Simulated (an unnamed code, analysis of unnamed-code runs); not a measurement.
# A hop of O in YPO4 (I4_1/amd), charge 0, part 3 of 3

Aim: the barrier of one jump in YPO4 (I4_1/amd) at charge 0: V_O hop (2.6 Å). The model is a cell of 48 host atoms with 1 O taken out; O is the atom that moves.

unnamed code; plane-wave PAW DFT, PBEsol; nudged elastic band between two relaxed defect structures.

So far, barrier forward (eV): step 4 (nudged elastic band, charge 0) 3.64.

## Step 5: Single point at the top of the path, PBEsol

A single point at the top of the band gives the levels near the gap and the populations there.

This step: plane-wave PAW DFT, PBEsol; single point of a defect supercell on a structure of the PBEsol path.

q0.top.probe/input.yaml reads:

```yaml
crystal:
  lattice:
    - [0.0, 6.89167441, 6.00136777]
    - [6.89167441, 0.0, 6.00136777]
    - [6.89167441, 6.89167441, 0.0]
  atoms:
    - { symbol: "Y", position: [-0.00048778, 0.00468631, 0.00617459] }
    - { symbol: "Y", position: [0.26651687, 0.24226227, 0.25337127] }
    - { symbol: "Y", position: [0.50573676, 0.49167064, 0.50613247] }
    - { symbol: "Y", position: [0.76093875, 0.74875665, 0.74210905] }
    - { symbol: "Y", position: [0.12850391, 0.63822683, 0.85899748] }
    - { symbol: "Y", position: [0.38395054, 0.86901086, 0.12377931] }
    - { symbol: "Y", position: [0.62927519, 0.12342565, 0.37932023] }
    - { symbol: "Y", position: [0.88150704, 0.37227156, 0.62510899] }
    - { symbol: P, position: [0.13155002, 0.62197747, 0.37350647] }
    - { symbol: P, position: [0.37871817, 0.87682543, 0.62663318] }
    - { symbol: P, position: [0.63472707, 0.11889644, 0.87512112] }
    - { symbol: P, position: [0.80385604, 0.42563817, 0.1126582] }
    - { symbol: P, position: [0.00587213, 0.00767612, 0.4862099] }
    - { symbol: P, position: [0.25119554, 0.24835152, 0.75880187] }
    - { symbol: P, position: [0.49858996, 0.50086971, -0.00436056] }
    - { symbol: P, position: [0.75699067, 0.74432335, 0.25029163] }
    - { symbol: O, position: [0.08167367, 0.26068714, 0.7501329] }
    - { symbol: O, position: [0.32745732, 0.50020048, 0.99576969] }
    - { symbol: O, position: [0.5886417, 0.75023445, 0.24389294] }
    - { symbol: O, position: [0.84275554, -0.00157715, 0.48426977] }
    - { symbol: O, position: [0.21015728, 0.88692636, 0.79326589] }
    - { symbol: O, position: [0.46786937, 0.12488641, 0.0449562] }
    - { symbol: O, position: [0.96129995, 0.63019406, 0.53929418] }
    - { symbol: O, position: [0.13993537, 0.45243313, 0.36720229] }
    - { symbol: O, position: [0.38531062, 0.71052132, 0.61699319] }
    - { symbol: O, position: [0.64065388, 0.95153023, 0.86687596] }
    - { symbol: O, position: [0.86395473, 0.23277105, 0.11254668] }
    - { symbol: O, position: [0.01848937, 0.84470959, 0.65470941] }
    - { symbol: O, position: [0.25409536, 0.08033365, 0.9291378] }
    - { symbol: O, position: [0.50779808, 0.3346763, 0.16605961] }
    - { symbol: O, position: [0.76285515, 0.57906243, 0.42044844] }
    - { symbol: O, position: [0.17431643, 1.00420078, 0.3162593] }
    - { symbol: O, position: [0.41559864, 0.23644472, 0.59130856] }
    - { symbol: O, position: [0.66565082, 0.49262018, 0.82771487] }
    - { symbol: O, position: [0.92660085, 0.73426523, 0.08279521] }
    - { symbol: O, position: [-0.29615631, 0.3487407, 0.33620395] }
    - { symbol: O, position: [0.29772389, 0.61563864, 0.38369827] }
    - { symbol: O, position: [0.54824752, 0.86808094, 0.63128918] }
    - { symbol: O, position: [0.80507002, 0.1109598, 0.87936904] }
    - { symbol: O, position: [0.12508741, 0.78998134, 0.20521382] }
    - { symbol: O, position: [0.37091474, 0.04488875, 0.45767655] }
    - { symbol: O, position: [0.62653555, 0.28784917, 0.70894346] }
    - { symbol: O, position: [0.91953844, 0.53602329, 0.90078991] }
    - { symbol: O, position: [0.25808085, 0.40943435, 0.76794003] }
    - { symbol: O, position: [0.4902039, 0.6722418, -0.00199803] }
    - { symbol: O, position: [0.74880089, 0.9151617, 0.25489712] }
    - { symbol: O, position: [0.99526759, 0.18088212, 0.48759146] }
basis:
  ecutwfc: 420
  xc_grid: 2
hamiltonian:
  xc: pbesol
kpoints:
  mp_grid: { grid: [1, 1, 1] }
scf:
  occupations: { method: fixed }
  max_iter: 100
output:
  forces: true
  eigenvalues: true
  eigenstates: { localisation: true }
  populations: true
  write_density: true
  write_potential: true
  volumetric_format: npy
  elf: true
checkpoint:
  write: "../q0.top.probe.run"
  compress: false
  write_wavefunctions: false
  write_every: 100000
```

Started as:

```console
$ dft run input.yaml --threads 4 --pin off --max-ram 7536MiB --backend cpu --events-out ev --progress --plain --runs-dir out
```

Numbers of over 12 decimals in the logs are rounded to 6 here.

What it wrote:

```text
[...]
Crystal: 47 atoms, lattice volume = 570.072 Å³
Basis set: ecut = 420 eV, 11153 PW (Γ), exchange–correlation on 128×128×144 points (8 copies of the dense FFT grid, shifted against one another)
Bands: 204, of which v1, the nominal top of the filled ones, is band 157 counted from 1 (156 counted from 0)
Symmetry: 1 space group operations
[...]
k-points: 1
[...]
SCF iter   1: F=—  HF=-53729.764555 eV  |F-HF|=—  |Δ(HF+E_count)|=         —  Δρ=1.87e-2  dr2=1.83e0  ethr=1.77e-3  ⟨swp⟩=5.0  Hψ=861  notcnv=0  defer=45
[...]
SCF iter  11: F=-53729.250351 eV  HF=-53729.250351 eV  |F-HF|=7.42e-10  |Δ(HF+E_count)|=   7.17e-8  Δρ=2.21e-6  dr2=2.60e-8  ethr=3.18e-11  ⟨swp⟩=27.0  Hψ=2160  notcnv=0
SCF 1 converged in 11 iterations: F = -53729.250351 eV  dr2 = 2.60e-8
[...]
SCF converged after 11 iterations
Free energy (F): -53729.250351 eV
[...]
atom  27  O     -0.00929857    -0.00201806     0.00328773
  [... 3 atoms left out ...]
  atom  31  O     -0.00439020     0.00080315    -0.00283030
  [... 3 atoms left out ...]
  atom  35  O      0.00112817     0.00681457     0.00007141
  atom  36  O     -0.01984534    -0.00357765     0.01395801
  [... 6 atoms left out ...]
  atom  43  O     -0.00956679     0.02858823    -0.00346334
  [... 3 atoms left out ...]
  atom  47  O     -0.00287649     0.00532439    -0.00012146
  max |Σ_I F_I| component: 1.59e-4 eV/Å
--- Band table (eV) ---
[...]
--- Löwdin populations: 47 sites ---
  site symbol       q [e]
     0      Y      9.8088
     1      Y      9.8027
[...]
6      Y      9.8521
[...]
11      P      3.6768
    12      P      2.8543
[...]
19      O      6.6997
[...]
26      O      6.6694
  [... 3 atoms left out ...]
    30      O      6.7224
  [... 3 atoms left out ...]
    34      O      6.7326
    35      O      6.6520
  [... 6 atoms left out ...]
    42      O      6.6668
  [... 3 atoms left out ...]
    46      O      6.7208
  spilling = 0.011127 (of n_electrons = 314.000000)
[key lines of the parts left out:]
Fermi energy:    9.463804 eV
```

Elapsed: 5.9 s, on 4 threads of Arm Neoverse V1, shared host; peak memory 0.73 GiB.

Read from the output:

| Item | Value |
| --- | --- |
| free energy | -53729.2504 eV |

States next to the filling edge at the first k-point, on the run's own zero (eigenstates.tsv). The participation number counts the atoms that a state is spread over, of 47; bands count from 0.

```tsv
spin	band	energy (eV)	occupation	participation	largest share on	share
both	151	6.071	2.00	13.5	O42	0.18
both	152	6.122	2.00	16.6	O44	0.14
both	153	6.204	2.00	11.4	O33	0.18
both	154	6.415	2.00	19.4	O27	0.14
both	155	6.609	2.00	7.3	O27	0.30
both	156	9.464	2.00	4.6	P12	0.36
both	157	10.434	0.00	5.4	P12	0.38
both	158	11.925	0.00	9.0	Y2	0.26
both	159	12.539	0.00	4.9	Y2	0.43
both	160	12.675	0.00	19.5	Y5	0.12
both	161	12.693	0.00	15.0	Y6	0.18
```

Under PBEsol at the zone centre alone, the highest filled state is spread over 5 of 47 atoms, and the lowest empty one, 0.97 eV above it, is spread over 5 of 47 atoms.

Valence electrons by atom (Löwdin), nearest atoms first, with the excess over far atoms of the same element, which can also hold differences between inequivalent host sites (the log counts sites from 0):

```tsv
atom	distance from the centre (Å)	electrons	excess
P12	1.23	3.677	0.813
O36	1.41	6.652	-0.070
O27	2.06	6.669	-0.052
O43	2.44	6.667	-0.055
O47	2.82	6.721	-0.001
O31	2.97	6.722	0.001
O35	2.97	6.733	0.011
O20	3.05	6.700	-0.022
```

Electrostatic potential energy in the ab plane at fractional z = 0.212, through the centre, with atoms of Y and P and O within 0.45 Å of it. With pseudopotentials it is smooth inside the atoms' cores, unlike the true potential.

Ten even steps from '_' (-37 eV) to '@' (14 eV), each cell a mean:
```
@@@@@@@@@@@@%%%%%%%%@@@@@@@@@@@@@@@@++::--##@@@@@@@@
@@@@@@@@@@%%##******%%%%@@@@@@@@@@@@**..__--%%@@@@@@
@@@@%%@@@@%%##==::--++##@@@@@@@@@@%%##==::==%%@@@@@@
@@**----##%%##==..__::**%%@@####%%##++--==**%%@@@@@@
@@++____::##%%**--..::++##%%--..--++::____--##%%@@@@
@@%%--____++%%%%**++==**##%%==____--::______==%%@@@@
@@@@%%++==##%%%%%%%%####%%@@##==::==++::____--##@@@@
@@@@@@@@%%%%%%@@@@@@@@%%@@@@@@%%##%%%%**==--++%%@@@@
@@@@@@@@@@@@@@@@@@@@@@@@@@@@@@@@@@@@@@@@%%##%%%%@@@@
@@@@@@@@@@@@@@@@@@@@@@@@@@@@@@@@@@@@@@@@@@@@@@@@@@@@
@@@@@@@@@@@@@@@@@@@@@@@@@@@@@@@@@@@@@@@@@@@@@@@@@@@@
@@@@@@@@@@@@@@@@@@@@@@@@@@@@@@@@@@@@@@@@@@@@@@@@@@@@
@@@@@@@@@@@@@@@@@@@@@@@@@@@@@@@@@@%%%%##%%@@@@@@@@@@
@@@@@@@@%%%%%%@@@@@@@@@@@@@@@@@@@@%%##++**##@@@@@@@@
@@@@@@%%####**##%%@@@@##**%%@@@@@@%%##++==**%%@@@@@@
@@@@%%%%**--::::++%%%%++::--##@@@@@@%%**++**%%@@@@@@
@@@@@@%%**..____..++##**::..==%%@@@@%%%%####%%@@@@@@
@@@@@@%%##::______..**%%**==**%%%%%%%%%%%%%%@@@@@@@@
@@@@@@@@%%++..____..++%%@@@@@@@@%%%%%%%%%%%%@@@@@@@@
@@@@@@@@@@%%++--..--**%%@@@@@@@@%%%%%%%%%%%%%%@@@@@@
@@@@@@@@@@@@%%##****##%%@@@@@@@@@@%%%%%%%%@@@@@@@@@@
@@@@@@@@@@@@@@@@%%%%%%@@@@@@@@@@@@@@@@%%@@@@@@@@@@@@
@@@@@@@@@@%%%%@@@@@@@@@@@@@@@@@@@@@@@@@@@@@@@@@@@@@@
@@@@@@@@@@%%%%%%@@@@@@@@@@@@@@@@@@@@%%##%%@@@@@@@@@@
```
Columns run along a (9.1 Å; values clipped at the 3rd and 97th percentile), rows up along b (9.1 Å). Atoms in or near the plane, at fractional coordinates: Y at (0.27, 0.24), P at (0.76, 0.74), O at (0.59, 0.75), O at (0.51, 0.33), O at (0.13, 0.79), O at (0.75, 0.92).

ELF in the ab plane at fractional z = 0.212, through the centre, with atoms of Y and P and O within 0.45 Å of it. It is the smooth field of the valence electrons, not physical close to the nuclei.

Ten even steps from '_' (0.01) to '@' (0.85), each cell a mean:
```
________..----::..______________::%%@@@@@@@@++..____
--++==::____..::==--..__________..++%%%%%%@@%%::____
**@@@@%%==..::**%%%%++....++**==::--##%%%%@@%%==__..
##@@@@@@@@==..**@@@@%%==::%%@@%%##++==##%%##**--__..
**@@##++%%##::--%%@@@@++::##@@%%%%%%++..::==--..____
--%%%%**##%%==..::++**==..**@@####@@##..__::==--..__
__==##%%@@%%++..__......__--%%@@%%@@%%==..==##++--__
____::++****==..__..________==%%@@%%**==--++****==::
______....::::..______________--====--::::--====--::
________....________________________________..::::..
______..::::..____________________....______________
______..::::::________________..::::::::::..________
________......______......____..::--======--::..____
__________________..++****==..__::==++****++==--::__
________..::--..__::##@@@@%%++....--++####**++==::..
______..++%%@@%%==::**@@@@@@@@==....--==++++==--::..
______..**@@@@@@@@++==%%@@@@@@##..__..::--::::::..__
________==@@@@%%@@@@--++@@@@@@##::__..--====--::..__
________..++@@@@@@@@++..++##%%++..__..--##%%##==::__
____..::::..==##@@%%==____::--::______::**@@@@##==..
____::++**==::..----..__________________--##%%##==..
____::**%%%%**::__________________________::++++--..
____..++%%@@%%++..__..::..______::++++==::____....__
______::**%%##++..____....______--%%@@@@%%==..______
```
Columns run along a (9.1 Å), rows up along b (9.1 Å). Atoms in or near the plane, at fractional coordinates: Y at (0.27, 0.24), P at (0.76, 0.74), O at (0.59, 0.75), O at (0.51, 0.33), O at (0.13, 0.79), O at (0.75, 0.92).

Valence density in the ab plane at fractional z = 0.212, through the centre, with atoms of Y and P and O within 0.45 Å of it. It is the smooth field of the valence electrons, not physical close to the nuclei.

Ten steps, logarithmic in the rise over the least value, from '0' (0.0 e/Å³) to '9' (6.5 e/Å³), each cell a mean:
```
00012333321100001478863100
22221234442111111368975211
34543235665322332357875312
46886435776434665445664312
37998634676535888654454211
25899743455435799764344321
13577642233323588764455421
01244432222111346544455431
00112221111100122322234332
00011111111100001111112221
00011211000000001111111110
00012221000000011222210000
00001221111110012344321000
00001221123332112355542100
00012343224665322345553210
00013566535788632234543210
00014788754688742223443210
00013688874467643223443210
00002578875334432234554310
00011246764212221223455420
00123333443110001122344321
00124432222110000111222210
00124553211110001233211110
00013444211110001356531100
```
Columns run along a (9.1 Å), rows up along b (9.1 Å). Atoms in or near the plane, at fractional coordinates: Y at (0.27, 0.24), P at (0.76, 0.74), O at (0.59, 0.75), O at (0.51, 0.33), O at (0.13, 0.79), O at (0.75, 0.92).

The distance between the highest filled and the lowest empty level goes from 4.48 eV at the start to 0.97 eV at the top.

## Step 6: Results

* barrier forward: 3.64 eV (in doubt, see below)
* barrier backward: 3.64 eV
* end less start: 0.00 eV
* hop length: 2.57 Å
* band iterations, as the log counts them: 41

The top of the band lies 3.64 eV above the start and 3.64 eV above the end, which are alike in energy and neighbours. The path has 2 maxima, and only the highest was climbed; it lies 1.95 eV above the dip at image 3. In at least one step between neighbouring images a covalent bond changes partner or an atom goes far. The images sample such a step coarsely, so the top may lie higher. The order of the top as a saddle was not checked for all atoms, so a bent path could be lower. Limits: sampling at the zone centre alone can move energies of charged and open-shell states by tenths of an eV or more in cells of this size.

[Logs are printed without paths, hosts, clocks, repeated set-up lines and the standing remarks that a program may print on its own settings, such as how far it seeks lower states.]

[Hosts, paths, dates, database ids (printed as entryN), source tags and the programs' standing remarks are cut or masked in the printed files.]
